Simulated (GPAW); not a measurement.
An input for GPAW 26.7.0 (SnS2 (Berndtite-2T)):

```python
import json
import numpy as np
from gpaw.mpi import world
from gpaw.response.g0w0 import G0W0

gw = G0W0('full.gpw',
    filename='gw',
    kpts=[0, 3],
    bands=(11, 15),
    ecut=120,
    nbands=200,
    integrate_gamma='WS',
    ppa=True)
gw.calculate()
res = {mode: {k: v for k, v in r.items() if k != 'sigma_eskwn'}
       for mode, r in gw.all_results.items()}

if world.rank == 0:
    with open('result.json', 'w') as f:
        json.dump(res, f, default=lambda x: x.tolist())
```

The database entry behind the starting cell differs from later determinations by our own check (c about 0.5 % short), so it need not match the best structure at ambient conditions.

```sh
mpirun -n 4 gpaw python run.py
```

The stored states that it reads are on a 3×3×2 mesh. Symmetry: P-3m1, No. 164, trigonal system. The conventional cell has a = 3.639 Å, b = 3.639 Å, c = 5.868 Å, α = 90.00°, β = 90.00°, γ = 120.00°. Nearest to Sn lie 6 S at 2.56 Å. Nearest to S lie 3 Sn at 2.56 Å. Farther neighbours and most contacts between anions are not listed.

How long will it take on 4 MPI ranks of Intel Xeon Platinum 8488C (Sapphire Rapids), shared host, and how much memory?

It took 28 s; on shared hardware allow 14 s to 57 s. Peak host memory was 1.3 GiB.

The screening grows as filled bands × empty bands × pairs of k points, times the square of the screening basis for the matrix.

[Paths, hosts, dates, memory and timing lines, banners, echoed tables and standing remarks are left out of the program output.]

[Logs are printed without paths, hosts, clocks, repeated set-up lines and the standing remarks that a program may print on its own settings, such as how far it seeks lower states.]

[Runs of the session that timed out or met a known fault of the program may be left out.]

[Hosts, paths, dates, database ids (printed as entryN), source tags and the programs' standing remarks are cut or masked in the printed files.]
